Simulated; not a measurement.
# Magnetic state of Cs2CuCl4 from several starts, part 2 of 2

A self-consistent run ends on one state, which hangs on the start. Several orders of Cs2CuCl4 are therefore started and their energies compared.

Plane-wave spin-polarised DFT; first run at PBEsol with U = 6 eV on Cu d; each input names its own settings.

So far, largest site moment (μB): step 2 (order 1, typed as ferro ++++) 0.476; step 3 (start 2: antiferro +−+−) 0.475.

## 4. Order 3, typed as antiferro ++−−

Level of this step: PBEsol with U = 6 eV on Cu d; plane-wave spin-polarised DFT, collinear, default PAW files, self-consistent single point.

A self-consistent run from these starting moments shows which magnetic state they lead to.

The shells start from the occupation matrices of the lowest run so far, in the hope that the orders share one orbital state.

The input, input.yaml:

```yaml
crystal:
  lattice:
    - [9.719, 0.0, 0.0]
    - [0.0, 7.658, 0.0]
    - [0.0, 0.0, 12.358]
  atoms:
    - { symbol: Cs, position: [0.9935, 0.75, 0.3263] }
    - { symbol: Cs, position: [0.5065, 0.25, 0.8263] }
    - { symbol: Cs, position: [0.4935, 0.75, 0.1737] }
    - { symbol: Cs, position: [0.0065, 0.25, 0.6737] }
    - { symbol: Cs, position: [0.1317, 0.25, 0.1018] }
    - { symbol: Cs, position: [0.3683, 0.75, 0.6018] }
    - { symbol: Cs, position: [0.6317, 0.25, 0.3982] }
    - { symbol: Cs, position: [0.8683, 0.75, 0.8982] }
    - { symbol: Cu, position: [0.232, 0.25, 0.4178], spin: 1.0 }
    - { symbol: Cu, position: [0.268, 0.75, 0.9178], spin: 1.0 }
    - { symbol: Cu, position: [0.732, 0.25, 0.0822], spin: -1.0 }
    - { symbol: Cu, position: [0.768, 0.75, 0.5822], spin: -1.0 }
    - { symbol: Cl, position: [0.334, 0.25, 0.5745] }
    - { symbol: Cl, position: [0.166, 0.75, 0.0745] }
    - { symbol: Cl, position: [0.834, 0.25, 0.9255] }
    - { symbol: Cl, position: [0.666, 0.75, 0.4255] }
    - { symbol: Cl, position: [0.294, 0.0, 0.35] }
    - { symbol: Cl, position: [0.206, 0.0, 0.85] }
    - { symbol: Cl, position: [0.794, 0.5, 0.15] }
    - { symbol: Cl, position: [0.706, 0.5, 0.65] }
    - { symbol: Cl, position: [0.706, 0.0, 0.65] }
    - { symbol: Cl, position: [0.794, 0.0, 0.15] }
    - { symbol: Cl, position: [0.206, 0.5, 0.85] }
    - { symbol: Cl, position: [0.294, 0.5, 0.35] }
    - { symbol: Cl, position: [0.003, 0.25, 0.3935] }
    - { symbol: Cl, position: [0.497, 0.75, 0.8935] }
    - { symbol: Cl, position: [0.503, 0.25, 0.1065] }
    - { symbol: Cl, position: [0.997, 0.75, 0.6065] }
magnetization:
  spin_polarized: true
kpoints:
  mp_grid: { grid: [4, 4, 4] }
hamiltonian:
  xc: pbesol
  hubbard:
    occupation_matrices:
      a8_more:
        matrix:
          - [0.9953, 0.0008, 0.0, -0.0003, 0.0]
          - [0.0008, 0.9956, 0.0, 0.0007, 0.0]
          - [0.0, 0.0, 0.9956, 0.0, -0.0008]
          - [-0.0003, 0.0007, 0.0, 0.9945, 0.0]
          - [0.0, 0.0, -0.0008, 0.0, 0.9965]
      a8_less:
        matrix:
          - [0.9446, 0.0711, 0.0, -0.1209, 0.0]
          - [0.0711, 0.8972, 0.0, 0.1692, 0.0]
          - [0.0, 0.0, 0.9952, 0.0, -0.0011]
          - [-0.1209, 0.1692, 0.0, 0.7048, 0.0]
          - [0.0, 0.0, -0.0011, 0.0, 0.9962]
      a9_more:
        matrix:
          - [0.9953, -0.0008, 0.0, -0.0003, 0.0]
          - [-0.0008, 0.9956, 0.0, -0.0007, 0.0]
          - [0.0, 0.0, 0.9956, 0.0, 0.0008]
          - [-0.0003, -0.0007, 0.0, 0.9945, 0.0]
          - [0.0, 0.0, 0.0008, 0.0, 0.9965]
      a9_less:
        matrix:
          - [0.9446, -0.0711, 0.0, -0.1209, 0.0]
          - [-0.0711, 0.8972, 0.0, -0.1692, 0.0]
          - [0.0, 0.0, 0.9952, 0.0, 0.0011]
          - [-0.1209, -0.1692, 0.0, 0.7048, 0.0]
          - [0.0, 0.0, 0.0011, 0.0, 0.9962]
      a10_more:
        matrix:
          - [0.9953, -0.0008, 0.0, -0.0003, 0.0]
          - [-0.0008, 0.9956, 0.0, -0.0007, 0.0]
          - [0.0, 0.0, 0.9956, 0.0, 0.0008]
          - [-0.0003, -0.0007, 0.0, 0.9945, 0.0]
          - [0.0, 0.0, 0.0008, 0.0, 0.9965]
      a10_less:
        matrix:
          - [0.9446, -0.0711, 0.0, -0.1209, 0.0]
          - [-0.0711, 0.8972, 0.0, -0.1692, 0.0]
          - [0.0, 0.0, 0.9952, 0.0, 0.0011]
          - [-0.1209, -0.1692, 0.0, 0.7048, 0.0]
          - [0.0, 0.0, 0.0011, 0.0, 0.9962]
      a11_more:
        matrix:
          - [0.9953, 0.0008, 0.0, -0.0003, 0.0]
          - [0.0008, 0.9956, 0.0, 0.0007, 0.0]
          - [0.0, 0.0, 0.9956, 0.0, -0.0008]
          - [-0.0003, 0.0007, 0.0, 0.9945, 0.0]
          - [0.0, 0.0, -0.0008, 0.0, 0.9965]
      a11_less:
        matrix:
          - [0.9446, 0.0711, 0.0, -0.1209, 0.0]
          - [0.0711, 0.8972, 0.0, 0.1692, 0.0]
          - [0.0, 0.0, 0.9952, 0.0, -0.0011]
          - [-0.1209, 0.1692, 0.0, 0.7048, 0.0]
          - [0.0, 0.0, -0.0011, 0.0, 0.9962]
    sites:
      - { site: 8, l: d, u_eff: 6.0, starting_ns: [{ spin: up, occupation_matrix: a8_more }, { spin: down, occupation_matrix: a8_less }] }
      - { site: 9, l: d, u_eff: 6.0, starting_ns: [{ spin: up, occupation_matrix: a9_more }, { spin: down, occupation_matrix: a9_less }] }
      - { site: 10, l: d, u_eff: 6.0, starting_ns: [{ spin: up, occupation_matrix: a10_less }, { spin: down, occupation_matrix: a10_more }] }
      - { site: 11, l: d, u_eff: 6.0, starting_ns: [{ spin: up, occupation_matrix: a11_less }, { spin: down, occupation_matrix: a11_more }] }
scf:
  occupations: { method: fermi_dirac, width: 0.1 }
  lower_state_search: "off"
checkpoint:
  write: ground.run
  compress: false
  write_wavefunctions: false
  write_every: 100000
```

The run is started by

```bash
dft run input.yaml --threads 32 --pin off --max-ram 92160MiB --backend cuda --events-out ev --progress --plain --runs-dir out --max-vram 78GiB
```

Numbers of over 12 decimals in the logs are rounded to 6 here.

The log of the run:

```text
[...]
Crystal: 28 atoms, lattice volume = 919.782 Å³
Basis set: ecut = 420 eV, 18005 PW (Γ)
Bands: 160, of which v1, the nominal top of the filled ones, is band 130 counted from 1 (129 counted from 0)
Symmetry: 4 space group operations
[...]
k-points: 27 of 64 (time reversal used)
[...]
Free energy (F): -88049.036659 eV
[...]
Internal energy: -88048.995415 eV  (E = F + TS)
E sigma→0 (E₀):  -88049.016037 eV
Entropy (-TS):   -0.041244 eV (-1.473 meV/atom)
Fermi energy:    2.605666 eV
[...]
--- Specified on-site occupations, and those of the state reported ---
  electrons in the specified blocks: 38.0620 specified, 38.0589 found
[...]
Occupation matrices written to <dir>
[key lines of the parts left out:]
SCF converged after 15 iterations
Magnetization: -0.0000 μB (130.0000 up, 130.0000 down)
```

The job ended after 7.9 s (1 × NVIDIA GB200 with 32 threads of Arm Neoverse V2, shared host; peak memory 2.2 GiB; 68 s of CPU time).

Site moment by element, in μB:

```tsv
element	atoms	mean	spread (r.m.s.)	least	largest
Cs	8	0.000	0.002	-0.003	0.003
Cu	4	0.000	0.476	-0.476	0.476
Cl	16	0.000	0.082	-0.086	0.086
```

The atoms farthest from the mean of their element:

```tsv
atom	x, y, z (Å)	site moment (μB)
Cu12	7.46, 5.74, 7.19	-0.476
Cu11	7.11, 1.91, 1.02	-0.476
Cu10	2.60, 5.74, 11.34	0.476
Cu9	2.25, 1.91, 5.16	0.476
Cl15	8.11, 1.91, 11.44	-0.086
Cl16	6.47, 5.74, 5.26	-0.086
Cl13	3.25, 1.91, 7.10	0.086
Cl14	1.61, 5.74, 0.92	0.086
```

The run ends antiferromagnetic, with moments up to 0.476 μB.

## 5. Run 4 (antiferro +−−+)

A self-consistent run from these starting moments shows which magnetic state they lead to.

To compare like with like, the orbital state of the lowest run so far is carried over.

Edit input.yaml of step 4 so:

```diff
@@ -15,5 +15,5 @@
     - { symbol: Cu, position: [0.232, 0.25, 0.4178], spin: 1.0 }
-    - { symbol: Cu, position: [0.268, 0.75, 0.9178], spin: 1.0 }
+    - { symbol: Cu, position: [0.268, 0.75, 0.9178], spin: -1.0 }
     - { symbol: Cu, position: [0.732, 0.25, 0.0822], spin: -1.0 }
-    - { symbol: Cu, position: [0.768, 0.75, 0.5822], spin: -1.0 }
+    - { symbol: Cu, position: [0.768, 0.75, 0.5822], spin: 1.0 }
     - { symbol: Cl, position: [0.334, 0.25, 0.5745] }
@@ -100,5 +100,5 @@
       - { site: 8, l: d, u_eff: 6.0, starting_ns: [{ spin: up, occupation_matrix: a8_more }, { spin: down, occupation_matrix: a8_less }] }
-      - { site: 9, l: d, u_eff: 6.0, starting_ns: [{ spin: up, occupation_matrix: a9_more }, { spin: down, occupation_matrix: a9_less }] }
+      - { site: 9, l: d, u_eff: 6.0, starting_ns: [{ spin: up, occupation_matrix: a9_less }, { spin: down, occupation_matrix: a9_more }] }
       - { site: 10, l: d, u_eff: 6.0, starting_ns: [{ spin: up, occupation_matrix: a10_less }, { spin: down, occupation_matrix: a10_more }] }
-      - { site: 11, l: d, u_eff: 6.0, starting_ns: [{ spin: up, occupation_matrix: a11_less }, { spin: down, occupation_matrix: a11_more }] }
+      - { site: 11, l: d, u_eff: 6.0, starting_ns: [{ spin: up, occupation_matrix: a11_more }, { spin: down, occupation_matrix: a11_less }] }
 scf:
```

The log of the run:

```text
[...]
Crystal: 28 atoms, lattice volume = 919.782 Å³
Basis set: ecut = 420 eV, 18005 PW (Γ)
Bands: 160, of which v1, the nominal top of the filled ones, is band 130 counted from 1 (129 counted from 0)
Symmetry: 4 space group operations
[...]
k-points: 30 of 64
[...]
Starting moments: Σ|m| = 4 μB on 4 of 28 sites
[...]
Free energy (F): -88049.041780 eV
[...]
Internal energy: -88049.001730 eV  (E = F + TS)
E sigma→0 (E₀):  -88049.021755 eV
Entropy (-TS):   -0.040050 eV (-1.430 meV/atom)
Fermi energy:    2.611036 eV
[...]
--- Specified on-site occupations, and those of the state reported ---
  electrons in the specified blocks: 38.0620 specified, 38.0616 found
[...]
Occupation matrices written to <dir>
[key lines of the parts left out:]
SCF converged after 15 iterations
Magnetization: 0.0000 μB (130.0000 up, 130.0000 down)
```

The job ended after 5.9 s (1 × NVIDIA GB200 with 32 threads; peak memory 2.2 GiB).

The run ends antiferromagnetic, with moments up to 0.475 μB, 0.171 meV an atom below the first run in free energy.

## 6. Order 5, typed as ferri +++−

The shells start from the occupation matrices of the lowest run so far, in the hope that the orders share one orbital state.

Edit input.yaml of step 5 so:

```diff
@@ -15,5 +15,5 @@
     - { symbol: Cu, position: [0.232, 0.25, 0.4178], spin: 1.0 }
-    - { symbol: Cu, position: [0.268, 0.75, 0.9178], spin: -1.0 }
-    - { symbol: Cu, position: [0.732, 0.25, 0.0822], spin: -1.0 }
-    - { symbol: Cu, position: [0.768, 0.75, 0.5822], spin: 1.0 }
+    - { symbol: Cu, position: [0.268, 0.75, 0.9178], spin: 1.0 }
+    - { symbol: Cu, position: [0.732, 0.25, 0.0822], spin: 1.0 }
+    - { symbol: Cu, position: [0.768, 0.75, 0.5822], spin: -1.0 }
     - { symbol: Cl, position: [0.334, 0.25, 0.5745] }
@@ -100,5 +100,5 @@
       - { site: 8, l: d, u_eff: 6.0, starting_ns: [{ spin: up, occupation_matrix: a8_more }, { spin: down, occupation_matrix: a8_less }] }
-      - { site: 9, l: d, u_eff: 6.0, starting_ns: [{ spin: up, occupation_matrix: a9_less }, { spin: down, occupation_matrix: a9_more }] }
-      - { site: 10, l: d, u_eff: 6.0, starting_ns: [{ spin: up, occupation_matrix: a10_less }, { spin: down, occupation_matrix: a10_more }] }
-      - { site: 11, l: d, u_eff: 6.0, starting_ns: [{ spin: up, occupation_matrix: a11_more }, { spin: down, occupation_matrix: a11_less }] }
+      - { site: 9, l: d, u_eff: 6.0, starting_ns: [{ spin: up, occupation_matrix: a9_more }, { spin: down, occupation_matrix: a9_less }] }
+      - { site: 10, l: d, u_eff: 6.0, starting_ns: [{ spin: up, occupation_matrix: a10_more }, { spin: down, occupation_matrix: a10_less }] }
+      - { site: 11, l: d, u_eff: 6.0, starting_ns: [{ spin: up, occupation_matrix: a11_less }, { spin: down, occupation_matrix: a11_more }] }
 scf:
```

The log of the run:

```text
[...]
device memory: the entry about to start is reckoned to put 42.6 GiB on a device that reports 157.1 GiB free (of which the cap on the GPU budget leaves the run 78.0 GiB)
GPU FFT provider: cuFFT
GPU libraries: cuBLAS 13.8.1, cuFFT 12.4.0, cuSOLVER 12.3.2
GPU matrix products: emulated (plane waves: as basis.precision tells), large ones in fixed point in workspaces of 1.00 GiB
[...]
Free energy (F): -88049.039423 eV
[...]
Internal energy: -88048.998803 eV  (E = F + TS)
E sigma→0 (E₀):  -88049.019113 eV
Entropy (-TS):   -0.040620 eV (-1.451 meV/atom)
Fermi energy:    2.608101 eV
[...]
--- Specified on-site occupations, and those of the state reported ---
  electrons in the specified blocks: 38.0620 specified, 38.0605 found
[...]
Occupation matrices written to <dir>
[key lines of the parts left out:]
SCF converged after 15 iterations
Magnetization: 1.9868 μB (130.9934 up, 129.0066 down)
```

It took 6.9 s on 1 × NVIDIA GB200 with 32 threads; peak memory 2.2 GiB; 76 s of CPU time.

The run ends ferrimagnetic, with moments up to 0.476 μB, 0.0867 meV an atom below the first run in free energy.

## 7. Start 6: ferro ++++

The same order again, its shells started from the orbital state of the lowest run.

Edit input.yaml of step 6 so:

```diff
@@ -17,3 +17,3 @@
     - { symbol: Cu, position: [0.732, 0.25, 0.0822], spin: 1.0 }
-    - { symbol: Cu, position: [0.768, 0.75, 0.5822], spin: -1.0 }
+    - { symbol: Cu, position: [0.768, 0.75, 0.5822], spin: 1.0 }
     - { symbol: Cl, position: [0.334, 0.25, 0.5745] }
@@ -102,3 +102,3 @@
       - { site: 10, l: d, u_eff: 6.0, starting_ns: [{ spin: up, occupation_matrix: a10_more }, { spin: down, occupation_matrix: a10_less }] }
-      - { site: 11, l: d, u_eff: 6.0, starting_ns: [{ spin: up, occupation_matrix: a11_less }, { spin: down, occupation_matrix: a11_more }] }
+      - { site: 11, l: d, u_eff: 6.0, starting_ns: [{ spin: up, occupation_matrix: a11_more }, { spin: down, occupation_matrix: a11_less }] }
 scf:
```

The log of the run:

```text
[...]
GPU FFT provider: cuFFT
GPU libraries: cuBLAS 13.8.1, cuFFT 12.4.0, cuSOLVER 12.3.2
[...]
Crystal: 28 atoms, lattice volume = 919.782 Å³
Basis set: ecut = 420 eV, 18005 PW (Γ)
Bands: 160, of which v1, the nominal top of the filled ones, is band 130 counted from 1 (129 counted from 0)
Symmetry: 8 space group operations
[...]
k-points: 27 of 64
[...]
Free energy (F): -88049.036994 eV
[...]
Internal energy: -88048.995557 eV  (E = F + TS)
E sigma→0 (E₀):  -88049.016276 eV
Entropy (-TS):   -0.041437 eV (-1.480 meV/atom)
Fermi energy:    2.605542 eV
[...]
--- Specified on-site occupations, and those of the state reported ---
  electrons in the specified blocks: 38.0620 specified, 38.0594 found
[...]
Occupation matrices written to <dir>
[key lines of the parts left out:]
SCF converged after 14 iterations
Magnetization: 3.9742 μB (131.9871 up, 128.0129 down)
```

Run time: 6.2 s. Hardware: 1 × NVIDIA GB200 with 32 threads; peak memory 2.3 GiB.

The run ends ferromagnetic, with moments up to 0.476 μB.

It ends on the same state as the earlier run of this order.

## 8. Energies of the orders

Lowest of the starts tried; no proof of the ground state. Ranking, by row:

```tsv
typed order	final state	order kept	energy over the lowest (meV an atom)	energy (meV a magnetic atom)	largest moment (μB)	net moment (μB a cell)	atoms
antiferro +-+-	antiferromagnetic	yes	0	0	0.475	0	28
antiferro +--+	antiferromagnetic	yes	0.016	0.115	0.475	0	28
ferri +++-	ferrimagnetic	yes	0.101	0.704	0.476	1.987	28
ferro ++++	ferromagnetic	yes	0.187	1.312	0.476	3.974	28
antiferro ++--	antiferromagnetic	yes	0.199	1.395	0.476	0	28
```

## 9. Against a Heisenberg model

Couplings from a run on the lowest state (constrained moments), the nearest shells, then any above a tenth of the largest J:

```tsv
pair	distance (Å)	mean J (meV)	range within the shell (meV)
Cu–Cu	6.26	-0.0162	0
Cu–Cu	6.39	0.00372	0
Cu–Cu	6.78	0.00891	0
Cu–Cu	7.28	-0.162	0
Cu–Cu	7.66	-0.0220	0
Cu–Cu	9.54	0.00762	0
Cu–Cu	9.72	0.00309	0
Cu–Cu	9.97	0.00733	0
```

With E = −Σ J e·e over ordered pairs, summed pair by pair out to 11.86 Å, the orders cost (meV a magnetic atom):

```tsv
typed order	self-consistent	from the couplings
antiferro +-+-	0.0	0.0
antiferro +--+	0.1	0.1
ferri +++-	0.7	0.7
ferro ++++	1.3	1.3
antiferro ++--	1.4	1.4
```

## 10. Summary of results

| Item | Value |
| --- | --- |
| lowest state found | antiferromagnetic (typed antiferro +−+−) |
| largest site moment in that state | 0.475 μB |
| net moment a cell in that state | 0 μB |
| next state | antiferromagnetic, 0.115 meV a magnetic atom higher |

What this shows: Of the runs that finished, the antiferromagnetic state from the start «antiferro +−+−» lies lowest, with moments up to 0.475 μB, 0.12 meV a magnetic atom below the next, another antiferromagnetic state. The two lowest states lie so close that the mesh, the functional or spin–orbit coupling could swap them. The moments on Cu change by no more than 1 % between the orders, so they keep their size. The couplings rank the orders as the self-consistent runs do; the largest miss is 0.0181 meV, on an order at 0.115 meV. These are free energies at a smearing of 0.1 eV; extrapolated to zero width the step to the next state is 0.151 meV a magnetic atom.

Caveats: Only 5 distinct end states were reached, which is no proof of the ground state: further patterns and wavevectors are not in the ranking. The cell is a database entry; whether it is the phase that this substance takes at low temperature was not checked, so the results belong to this structure alone. The program's own search for lower states was off in the run that this rests on.

[Logs and program files are shortened in this print: banners, set-up blocks, solver, clock and traceback lines can be left out without a mark of their own.]

[Logs are printed without paths, hosts, clocks, repeated set-up lines and the standing remarks that a program may print on its own settings, such as how far it seeks lower states.]

[Hosts, paths, dates, database ids (printed as entryN), source tags and the programs' standing remarks are cut or masked in the printed files.]

[Where a cell is said to come from a database of computed structures, the database is the Materials Project.]
